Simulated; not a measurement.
# AlFe3 (Pm-3m) as a reference phase

Aim: the relaxed structure and energy per atom of AlFe3 (Pm-3m), a reference for formation energies.

Calculated with an electronic-structure code; plane-wave PAW DFT, PBEsol; relaxation of a reference phase for chemical potentials; PAW set soft_1.

### 1. Set-up

Symmetry: Pm-3m, No. 221, cubic system. Conventional cell: a = 3.639 Å, b = 3.639 Å, c = 3.639 Å, α = 90.00°, β = 90.00°, γ = 90.00°. Nearest to Al lie 12 Fe at 2.57 Å. Fe has 4 Al at 2.57 Å and 8 Fe at 2.57 Å nearest. Farther neighbours are not listed.

### 2. Reference phase

Lattice and positions are set free, within the symmetry that the program keeps.

pbesol/input.yaml reads:

```yaml
crystal:
  lattice:
    - [3.6392911, 0.0, 0.0]
    - [0.0, 3.6392911, 0.0]
    - [0.0, 0.0, 3.6392911]
  atoms:
    - { symbol: Al, position: [0.0, 0.0, 0.0] }
    - { symbol: Fe, position: [0.0, 0.5, 0.5], spin: 4.0 }
    - { symbol: Fe, position: [0.5, 0.0, 0.5], spin: 4.0 }
    - { symbol: Fe, position: [0.5, 0.5, 0.0], spin: 4.0 }
magnetization:
  spin_polarized: true
basis:
  ecutwfc: 420
  xc_grid: 2
hamiltonian:
  xc: pbesol
  pseudopotentials: { kind: paw, paw: { folder: soft_1 }, xc_functional: pbe }
kpoints:
  mp_grid: { grid: [11, 11, 11] }
scf:
  occupations: { method: fermi_dirac, width: 0.05 }
  max_iter: 150
output:
  forces: true
  stress: true
relax:
  f_tol: 0.01
  max_steps: 60
  cell: {}
checkpoint:
  write: "../pbesol.run"
  compress: false
  write_wavefunctions: false
  write_every: 100000
```

Started as:

```sh
$ dft run input.yaml --threads 4 --pin off --max-ram 6594MiB --backend cpu --events-out ev --progress --plain --runs-dir out
```

Numbers of over 12 decimals in the logs are rounded to 6 here.

What it wrote:

```text
[... repeated set-up lines and file paths are left out, and long positions are rounded to six places ...]
Engine: dft, aarch64-unknown-linux-gnu
Pseudopotentials: kind: paw
Pseudopotential: Al, paw, valence charge 3, recommended cutoff 420 eV (normal), soft_1/Al.paw
Pseudopotential: Fe, paw, valence charge 16, recommended cutoff 420 eV (normal), soft_1/Fe.paw
Functional definition: PBEsol
  exchange = pbesol_x
  correlation = pbesol_c
Crystal: 4 atoms, lattice volume = 48.200 Å³
Basis set: ecut = 420 eV, 925 PW (Γ), exchange–correlation on 50×50×50 points (8 copies of the dense FFT grid, shifted against one another)
Bands: 38, of which v1, the nominal top of the filled ones, is band 26 counted from 1 (25 counted from 0)
Symmetry: 48 space group operations
Space group: Pm-3m (ITA 221), of the structure as read, at distance tolerance 3.6e-5 Å
Magnetic group: BNS 221.92 (UNI 1594), of the structure as read, at distance tolerance 3.6e-5 Å
k-points: 56 of 1331
Non-local potential: Al, projectors of the file, l = 0: 2, l = 1: 2, l = 2: 1
Non-local potential: Fe, projectors of the file, l = 0: 3, l = 1: 2, l = 2: 3, l = 3: 1
PAW form: soft (Blöchl's): semilocal exchange-correlation on the pseudo side does not see the compensation charge
PAW frozen core: Al, regenerated for the run's functional, and the local potential with it (the file was generated under x = pbe(κ = 0.804, μ = 0.219515), c = pbe(β = 0.066725))
PAW frozen core: Fe, regenerated for the run's functional, and the local potential with it (the file was generated under x = pbe(κ = 0.804, μ = 0.219515), c = pbe(β = 0.066725))
PAW one-centre angular grid: Al, 110 points (default); XC on 64 Gauss nodes
PAW one-centre angular grid: Fe, 590 points (default); XC on 64 Gauss nodes
Initial density: superposition of atomic densities (chi_scale 0.1, normalization cell)
Starting moments: Σ|m| = 12 μB on 3 of 4 sites
Initial wavefunctions: pseudopotential atomic-orbital guess
Functional: x = pbesol(κ = 0.804, μ = 0.123457), c = pbesol(β = 0.046)
SCF iter   1: F=—  HF=-13869.127693 eV  |F-HF|=—  |Δ(HF+E_count)|=         —  Δρ=1.07e-1 (↑1.07e-1 ↓4.06e-2)  dr2=3.80e0  dr2_m=1.71e0  M=8.827 μB ∫|m|=9.359 μB  β_m=0.30  ethr=3.10e-3  ⟨swp⟩=6.6  Hψ=16375  notcnv=0
Mixer restart at iter 1: flushing history
preconditioner: auto → Kerker (q_TF=auto, 2.754 Å⁻¹)  [metal: Δε(μ)=0.013 eV  Ē_g=9.179 eV  σ=0.050 eV  W_gap=0.07  n_scr=18 (ndim 8)  ℏωp=27.8 eV  f_vac=0.000  D(μ)=3.48/eV (n_scr^D=32)]
spin=Collinear: Kerker preconditioning applied to the charge; magnetization (m = ρ↑ − ρ↓) channel mixes plain (no charge-response kernel on spin).
SCF iter   2: F=—  HF=-13868.449493 eV  |F-HF|=—  |Δ(HF+E_count)|=   6.78e-1  Δρ=6.08e-2 (↑6.08e-2 ↓4.31e-2)  dr2=4.67e-1  dr2_m=1.09e0  M=8.482 μB ∫|m|=9.072 μB  β_m=0.48  ethr=3.10e-3  ⟨swp⟩=2.5  Hψ=7350  notcnv=0  defer=324
SCF iter   3: F=—  HF=-13870.406469 eV  |F-HF|=—  |Δ(HF+E_count)|=    1.96e0  Δρ=4.34e-2 (↑4.19e-2 ↓4.34e-2)  dr2=1.62e-1  dr2_m=7.82e-1  M=7.585 μB ∫|m|=8.281 μB  β_m=0.74  ethr=9.16e-4  ⟨swp⟩=3.3  Hψ=6886  notcnv=0  defer=324
SCF iter   4: F=—  HF=-13871.806672 eV  |F-HF|=—  |Δ(HF+E_count)|=         —  Δρ=3.93e-2 (↑2.67e-2 ↓3.93e-2)  dr2=2.24e-1  dr2_m=4.70e-1  M=6.933 μB ∫|m|=7.439 μB  β_m=0.74  ethr=3.17e-4  ⟨swp⟩=3.1  Hψ=6924  notcnv=0  defer=324
Mixer restart at iter 4: flushing history
SCF iter   5: F=—  HF=-13871.825015 eV  |F-HF|=—  |Δ(HF+E_count)|=   1.83e-2  Δρ=1.44e-2 (↑1.26e-2 ↓1.44e-2)  dr2=6.91e-2  dr2_m=7.35e-2  M=6.872 μB ∫|m|=7.333 μB  β_m=0.87  ethr=3.17e-4  ⟨swp⟩=2.4  Hψ=6566  notcnv=0  defer=347
SCF iter   6: F=—  HF=-13871.802857 eV  |F-HF|=—  |Δ(HF+E_count)|=   2.22e-2  Δρ=5.21e-3 (↑5.21e-3 ↓2.53e-3)  dr2=2.99e-2  dr2_m=9.59e-4  M=6.857 μB ∫|m|=7.293 μB  β_m=0.72  ethr=1.36e-4  ⟨swp⟩=3.0  Hψ=7780  notcnv=0  defer=347
SCF iter   7: F=—  HF=-13871.790788 eV  |F-HF|=—  |Δ(HF+E_count)|=   1.21e-2  Δρ=2.62e-3 (↑2.62e-3 ↓1.91e-3)  dr2=6.58e-3  dr2_m=7.03e-5  M=6.839 μB ∫|m|=7.269 μB  β_m=0.78  ethr=5.86e-5  ⟨swp⟩=2.5  Hψ=7609  notcnv=0  defer=348
SCF iter   8: F=—  HF=-13871.791831 eV  |F-HF|=—  |Δ(HF+E_count)|=   1.04e-3  Δρ=1.43e-3 (↑1.43e-3 ↓1.31e-3)  dr2=2.39e-3  dr2_m=4.15e-6  M=6.846 μB ∫|m|=7.277 μB  β_m=0.89  ethr=1.29e-5  ⟨swp⟩=2.0  Hψ=6422  notcnv=0  defer=348
SCF iter   9: F=—  HF=-13871.791649 eV  |F-HF|=—  |Δ(HF+E_count)|=   1.83e-4  Δρ=1.48e-4 (↑1.48e-4 ↓1.13e-4)  dr2=4.87e-5  dr2_m=5.57e-7  M=6.853 μB ∫|m|=7.286 μB  β_m=0.95  ethr=4.68e-6  ⟨swp⟩=2.1  Hψ=6267  notcnv=0  defer=349
SCF iter  10: F=—  HF=-13871.791636 eV  |F-HF|=—  |Δ(HF+E_count)|=   1.27e-5  Δρ=5.66e-5 (↑3.29e-5 ↓5.66e-5)  dr2=1.60e-6  dr2_m=5.50e-7  M=6.853 μB ∫|m|=7.286 μB  β_m=0.97  ethr=9.55e-8  ⟨swp⟩=2.0  Hψ=5087  notcnv=0  defer=349
SCF iter  11: F=—  HF=-13871.791636 eV  |F-HF|=—  |Δ(HF+E_count)|=   2.29e-7  Δρ=9.69e-6 (↑8.74e-6 ↓9.69e-6)  dr2=1.37e-7  dr2_m=1.86e-10  M=6.853 μB ∫|m|=7.286 μB  β_m=0.99  ethr=3.13e-9  ⟨swp⟩=2.0  Hψ=5309  notcnv=0  defer=349
SCF iter  12: F=—  HF=-13871.791636 eV  |F-HF|=—  |Δ(HF+E_count)|=   2.07e-8  Δρ=6.58e-7 (↑6.20e-7 ↓6.58e-7)  dr2=4.90e-10  dr2_m=1.00e-11  M=6.853 μB ∫|m|=7.286 μB  β_m=0.99  ethr=2.68e-10  ⟨swp⟩=2.2  Hψ=5288  notcnv=0  defer=349
SCF iter  13: F=-13871.791636 eV  HF=-13871.791636 eV  |F-HF|=2.18e-11  |Δ(HF+E_count)|=  1.11e-10  Δρ=1.97e-7 (↑1.38e-7 ↓1.97e-7)  dr2=3.30e-11  dr2_m=9.44e-13  M=6.853 μB ∫|m|=7.286 μB  ethr=1.00e-12  ⟨swp⟩=1.3  Hψ=11255  notcnv=0
SCF 1 converged in 13 iterations: F = -13871.791636 eV  dr2 = 3.30e-11
  greatest PAW one-centre occupation: 1.001 electrons in one spin orbital (limit 2), on the Fe atom at site 2 (counted from 0), in its partial waves of l = 1
relax step   1: F+E_penalty+E_count = -13871.79163570 eV  Δ(F+E_penalty+E_count) = +0.000e0 eV  max|allowed force component| = 5.847e-29 eV/Å  Δτ_max = 0.0000 Å  P = -5.647 GPa  Ω = 48.200 Å³  (13 SCF iters, dr2 threshold 1.00e-7 eV, accepted)
[... the SCF cycles and remarks between the steps are left out from here to the last step ...]
relax step   2: F+E_penalty+E_count = -13871.81757168 eV  Δ(F+E_penalty+E_count) = -2.594e-2 eV  max|allowed force component| = 1.407e-28 eV/Å  Δτ_max = 0.0000 Å  P = -2.060 GPa  Ω = 47.159 Å³  energy of the carried Pulay correction = +7.139e-4 eV  (9 SCF iters, dr2 threshold 4.00e-7 eV, accepted)
relax step   3: F+E_penalty+E_count = -13871.82158230 eV  Δ(F+E_penalty+E_count) = -4.011e-3 eV  max|allowed force component| = 3.537e-29 eV/Å  Δτ_max = 0.0000 Å  P = +0.079 GPa  Ω = 46.581 Å³  energy of the carried Pulay correction = +1.117e-3 eV  (8 SCF iters, dr2 threshold 4.00e-7 eV, accepted)
relax step   4: F+E_penalty+E_count = -13871.82157252 eV  Δ(F+E_penalty+E_count) = +9.773e-6 eV  max|allowed force component| = 3.050e-29 eV/Å  Δτ_max = 0.0000 Å  P = -0.002 GPa  Ω = 46.602 Å³  energy of the carried Pulay correction = +1.102e-3 eV  (7 SCF iters, dr2 threshold 1.57e-8 eV, accepted)
Initial wavefunctions: pseudopotential atomic-orbital guess (no wavefunctions were taken with the density)
iter 1 solved again at ethr=4.13e-9 eV; its pass at ethr=3.10e-3 eV (dr2=2.11e-6 eV) is discarded
SCF iter   1: F=—  HF=-13871.820446 eV  |F-HF|=—  |Δ(HF+E_count)|=         —  Δρ=7.61e-5 (↑7.61e-5 ↓7.08e-5)  dr2=6.98e-6  dr2_m=4.80e-8  M=6.714 μB ∫|m|=7.098 μB  β_m=0.65  ethr=4.13e-9  ⟨swp⟩=4.0  Hψ=30714  notcnv=0
eigensolver tolerance schedule calibrated: the retry pair's looser diagonalisation under-reported the residual by θ = 0.70 (0.12/decade); [...]
SCF iter   2: F=—  HF=-13871.820443 eV  |F-HF|=—  |Δ(HF+E_count)|=   2.21e-6  Δρ=7.73e-5 (↑7.73e-5 ↓2.28e-5)  dr2=3.22e-6  dr2_m=4.26e-7  M=6.714 μB ∫|m|=7.098 μB  β_m=0.41  ethr=4.13e-9  ⟨swp⟩=2.1  Hψ=6814  notcnv=0
SCF iter   3: F=—  HF=-13871.820444 eV  |F-HF|=—  |Δ(HF+E_count)|=   4.18e-7  Δρ=1.98e-5 (↑1.98e-5 ↓1.55e-5)  dr2=2.37e-7  dr2_m=1.20e-8  M=6.714 μB ∫|m|=7.098 μB  β_m=0.44  ethr=4.13e-9  ⟨swp⟩=2.0  Hψ=6713  notcnv=0
SCF iter   4: F=—  HF=-13871.820444 eV  |F-HF|=—  |Δ(HF+E_count)|=   6.51e-7  Δρ=7.13e-6 (↑4.72e-6 ↓7.13e-6)  dr2=3.13e-8  dr2_m=5.57e-9  M=6.714 μB ∫|m|=7.098 μB  β_m=0.72  ethr=3.29e-10  ⟨swp⟩=1.0  Hψ=4282  notcnv=0
SCF iter   5: F=—  HF=-13871.820445 eV  |F-HF|=—  |Δ(HF+E_count)|=   7.80e-7  Δρ=5.28e-6 (↑2.69e-6 ↓5.28e-6)  dr2=2.63e-8  dr2_m=3.91e-9  M=6.714 μB ∫|m|=7.098 μB  β_m=0.81  ethr=4.35e-11  ⟨swp⟩=2.0  Hψ=7192  notcnv=0
SCF iter   6: F=—  HF=-13871.820445 eV  |F-HF|=—  |Δ(HF+E_count)|=   2.56e-7  Δρ=2.55e-6 (↑2.55e-6 ↓7.46e-7)  dr2=1.75e-9  dr2_m=1.00e-9  M=6.714 μB ∫|m|=7.098 μB  β_m=0.83  ethr=3.66e-11  ⟨swp⟩=2.0  Hψ=7180  notcnv=0
SCF iter   7: F=—  HF=-13871.820445 eV  |F-HF|=—  |Δ(HF+E_count)|=  8.88e-10  Δρ=9.90e-7 (↑9.90e-7 ↓4.04e-7)  dr2=7.49e-10  dr2_m=3.87e-11  M=6.714 μB ∫|m|=7.097 μB  β_m=0.84  ethr=2.43e-12  ⟨swp⟩=2.0  Hψ=5550  notcnv=0
SCF iter   8: F=—  HF=-13871.820445 eV  |F-HF|=—  |Δ(HF+E_count)|=  3.18e-10  Δρ=1.69e-7 (↑1.69e-7 ↓6.11e-8)  dr2=2.05e-11  dr2_m=1.31e-12  M=6.714 μB ∫|m|=7.098 μB  β_m=0.92  ethr=1.04e-12  ⟨swp⟩=2.4  Hψ=6695  notcnv=0
SCF iter   9: F=-13871.820445 eV  HF=-13871.820445 eV  |F-HF|=9.09e-12  |Δ(HF+E_count)|=  2.36e-11  Δρ=7.30e-8 (↑7.30e-8 ↓6.06e-8)  dr2=7.51e-12  dr2_m=4.16e-14  M=6.714 μB ∫|m|=7.098 μB  ethr=1.00e-12  ⟨swp⟩=3.0  Hψ=12743  notcnv=0
SCF 5 converged in 9 iterations: F = -13871.820445 eV  dr2 = 7.51e-12
relax step   5: F+E_penalty+E_count = -13871.82044548 eV  Δ(F+E_penalty+E_count) = +1.127e-3 eV  max|allowed force component| = 7.494e-29 eV/Å  Δτ_max = 0.0000 Å  P = +0.009 GPa  Ω = 46.602 Å³  stress off target by 9.32e-3 GPa  SCF on the basis re-selected at this cell (its energy is not comparable with the rows above)  (9 SCF iters)
basis re-selected at this cell: Δ(F+E_penalty+E_count) = +1.127e-3 eV, ΔP = +0.012 GPa vs the last step (what re-selecting the basis moved, of the pressure what is left beyond the Pulay correction that the steps carried, after the strain that the cell walked [...]
SCF converged after 9 iterations
Magnetization: 6.7136 μB (28.8568 up, 22.1432 down)
Absolute magnetization: 7.0976 μB (∫|ρ↑−ρ↓|, with the PAW one-centre terms)
Spin contamination: 0.1161 ħ² per cell (⟨S²⟩ above its minimum at these occupations)
Per-site moments (μB) at R_I (Å): [(-0.091487, 1.049652), (2.275350, 1.049652), (2.275350, 1.049652), [... 1 left out ...]
Free energy (F): -13871.820445 eV
Harris-Foulkes:  -13871.820445 eV  (|F-HF|=9.09e-12)
Internal energy: -13871.800788 eV  (E = F + TS)
E sigma→0 (E₀):  -13871.810617 eV
Entropy (-TS):   -0.019657 eV (-4.914 meV/atom)
Fermi energy:    16.260595 eV
--- Per-component energies (eV) ---
  E_band       = -713.314351
  E_kinetic    = 1020.094393
  E_local      = -7538.875453  (includes V_loc(G=0)·N_el)
  E_nonlocal   = 884.039072
  E_hartree    = 3178.019367
  E_xc         = -369.601702
  E_vxc        = -457.825519  (∫ρ·V_xc dr)
  E_paw        = -4509.490410  (= ΣΔE_a)
  E_vpaw       = -976.782795  (= ΣTr[D̂ρ^β])
  E_aug_tail   = -0.003092  (compensation charges beyond the density's cutoff)
  E_ewald      = -6536.539709
  E_core_change = 0.556745  (= ΣΔE_core)
  E_smearing   = -0.019657  (= −TS)
  E_closure    = 0.000000  (closes the sum)
  Σ components = -13871.820445   (vs F -13871.820445, Δ=0.00e0)
--- Forces (eV/Å), atoms counted from 1 ---
  atom   1  Al    -0.00000000    -0.00000000    -0.00000000
  atom   2  Fe    -0.00000000    -0.00000000    -0.00000000
  atom   3  Fe    -0.00000000     0.00000000    -0.00000000
  atom   4  Fe     0.00000000    -0.00000000    -0.00000000
  max |Σ_I F_I| component: 1.38e-28 eV/Å
--- Stress (GPa, compression-positive) ---
        0.009319      -0.000000      -0.000000
       -0.000000       0.009319       0.000000
       -0.000000       0.000000       0.009319
  P = ⅓ Tr σ = 0.0093 GPa (0.093 kbar)
--- Relaxed structure (4 steps of the walk, 4 accepted, 1 SCFs on fresh bases) ---
  F+E_penalty+E_count = -13871.82044548 eV   max|allowed force component| = 7.494e-29 eV/Å   (the final SCF, on the basis selected at the relaxed cell)
  cell:  # Å, volume = 46.6025 Å³
    - [3.598622, 0, 0]
    - [0, 3.598622, 0.0]
    - [0, 0.0, 3.598622]
  atoms:
    - { symbol: Al, position: [0, 0, 0] }
    - { symbol: Fe, position: [0, 0.500000, 0.500000] }
    - { symbol: Fe, position: [0.500000, 0, 0.500000] }
    - { symbol: Fe, position: [0.500000, 0.500000, 0] }
```

It took 15 s on 4 threads of Arm Neoverse V2, shared host; peak memory 0.45 GiB; 56 s of CPU time.

Relaxation path:

```tsv
step	energy less that of the first step (eV)	largest force component (eV/Å)	pressure (GPa)	volume (Å³)
1	0.0000	0.0000	-5.65	48.20
2	-0.0259	0.0000	-2.06	47.16
3	-0.0299	0.0000	0.08	46.58
4	-0.0299	0.0000	0.00	46.60
5*	-0.0288	0.0000	0.01	46.60
```

Relaxation steps marked * repeat the geometry before them on a plane-wave basis chosen anew for their cell, so energy and pressure can jump there.

The run keeps the 48 symmetry operations that it works with, so distortions that break them were not tested.

```tsv
conventional cell, symmetrised	before	after	change
a (Å)	3.639	3.599	-1.1 %
b (Å)	3.639	3.599	-1.1 %
c (Å)	3.639	3.599	-1.1 %
volume (Å³/atom)	12.05	11.65	-3.3 %
```

The relaxed structure:

```xyz
4
Lattice="3.5986 0.0000 0.0000 0.0000 3.5986 0.0000 0.0000 0.0000 3.5986" Properties=species:S:1:pos:R:3 pbc="T T T"
Al    0.0000    0.0000    0.0000
Fe    0.0000    1.7993    1.7993
Fe    1.7993    0.0000    1.7993
Fe    1.7993    1.7993    0.0000
```

This step gave:

* total moment: 6.714 μB
* integral of the absolute spin density: 7.098 μB
* site moments: -0.09149, 2.275, 2.275, 2.275 μB
* spin contamination: 0.1161
* energy per atom on the program's zero: -3467.9527 eV

Site moment by atom:

```tsv
atom	site moment (μB)
Al1	-0.09
Fe2	2.28
Fe3	2.28
Fe4	2.28
```

The relaxation ends with a pressure of 0.01 GPa.

### 3. Outcome

| Property | Result |
| --- | --- |
| formation energy from Al (fcc) and Fe (bcc) | -0.177 eV/atom |
| volume per atom, start and end | 12.05 and 11.65 Å³ |
| cell vectors at the end, lengths | 3.599, 3.599, 3.599 Å |
| total moment per atom | 1.68 μB |

The cell shrank by 3.3 % in volume. The energy per atom is on the program's own zero and has a meaning only in differences between runs alike. One magnetic start was tried, so a lower magnetic order may exist.

[Logs are printed without paths, hosts, clocks, repeated set-up lines and the standing remarks that a program may print on its own settings, such as how far it seeks lower states.]

[Elemental Th, Pa, Ac and Ra were run at their measured lattice, without relaxation.]

[Hosts, paths, dates, database ids (printed as entryN), source tags and the programs' standing remarks are cut or masked in the printed files.]
